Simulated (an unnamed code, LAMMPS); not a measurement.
# Settings and their price: amorphous Hg33S25Se8 (66 atoms)

Density of this cell: 7.67 g/cm³. The cell holds 66 atoms: 33 Hg, 25 S and 8 Se. Cell: a = 12.034 Å, b = 12.034 Å, c = 12.034 Å, α = 90.0°, β = 90.0°, γ = 90.0°. 66 atoms (33 Hg, 25 S, 8 Se) placed at random at 7.67 g/cm³, melted at 2500 K for 10 ps at fixed volume with the Stillinger-Weber II-VI potential (Zhou et al., Phys. Rev. B 88, 085309 (2013)). Quenched from 2500 K to 500 K at 10 K/ps and fixed volume, held 5 ps, then minimised at fixed cell.

Geometry: as built.

Reference run: Kohn-Sham DFT, PBE, PAW (set soft_2, large core), plane waves (unnamed code), cutoff 420 eV, Γ point, fermi-dirac smearing of 0.025 eV.

- r.m.s. force component: 0.3627 eV/Å
- pressure: 0.5036 GPa
- spacing of highest filled and lowest empty level: 0.1114 eV
- SCF cycles: 13
- time: 39 s on 4 threads of Arm Neoverse V1, shared host

**Question.** The same geometry is run again with each of these changes. How far do the results move, and how long does each run take?
- support functions medium
- k-mesh 2×2×2
- accuracy high
- cutoff 250 eV
- functional PBEsol
- own harder PAW set (690 eV)
- basis.ecutwfc = "550 eV"

Differences are against the plane-wave reference (Kohn-Sham DFT, PBE, PAW (set soft_2, large core), plane waves), whose r.m.s. force component is 0.363 eV/Å. Energies are set beside the reference only for runs with its functional, potentials and electron count. The program adds a Pulay correction for the finite basis to its stress, so pressure follows the cutoff otherwise than in a code without one. Times are for 4 threads of Arm Neoverse V1, shared host. The reference's time includes grids, which some other runs skip.

| run | Δ force, r.m.s. (meV/Å) | share of r.m.s. force (%) | Δ energy (meV/atom) | Δ pressure (GPa) | cycles | time | host memory (GiB) |
| --- | --- | --- | --- | --- | --- | --- | --- |
| reference | - | - | - | - | 13 | 39 s | 2.1 |
| support functions medium | 1.05 | 0.288 | -1.41 | 0.0144 | 17 | 3.1 min | 3.1 |
| k-mesh 2×2×2 | 89.7 | 24.7 | 0.861 | -0.0552 | 15 | 5.6 min | 5.7 |
| accuracy high | 0.007 | 0.0019 | 0 | 0 | 16 | 40 s | 2.2 |
| cutoff 250 eV | 19.4 | 5.35 | 443 | 0.171 | 13 | 16 s | 1.1 |
| functional PBEsol | 56.7 | 15.6 | - | -3.22 | 13 | 35 s | 2.1 |
| own harder PAW set (690 eV) | 1.76 | 0.484 | - | 0.0335 | 12 | 94 s | 5.5 |
| basis.ecutwfc = "550 eV" | 0.244 | 0.0672 | -0.953 | -0.0033 | 13 | 43 s | 2.9 |

Among the changes of functional, dispersion, potentials or spin set against this reference, functional PBEsol moves the forces most, by 57 meV/Å r.m.s. (16 %). Among numerical settings the force difference runs from 0.007 meV/Å (accuracy high) to 90 meV/Å (k-mesh 2×2×2). The tighter setting k-mesh 2×2×2 moves forces by 25 %, so the reference isn't converged in that respect. At 66 atoms the run with support functions medium takes roughly 4.8 times the time of plane waves (whose run also made extra analyses, so the like-for-like ratio is larger), in 17 SCF cycles against 13. Differences between support functions and plane waves include what basis error the plane-wave run still has. 

[Hosts, paths, dates, database ids (printed as entryN), source tags and the programs' standing remarks are cut or masked in the printed files.]
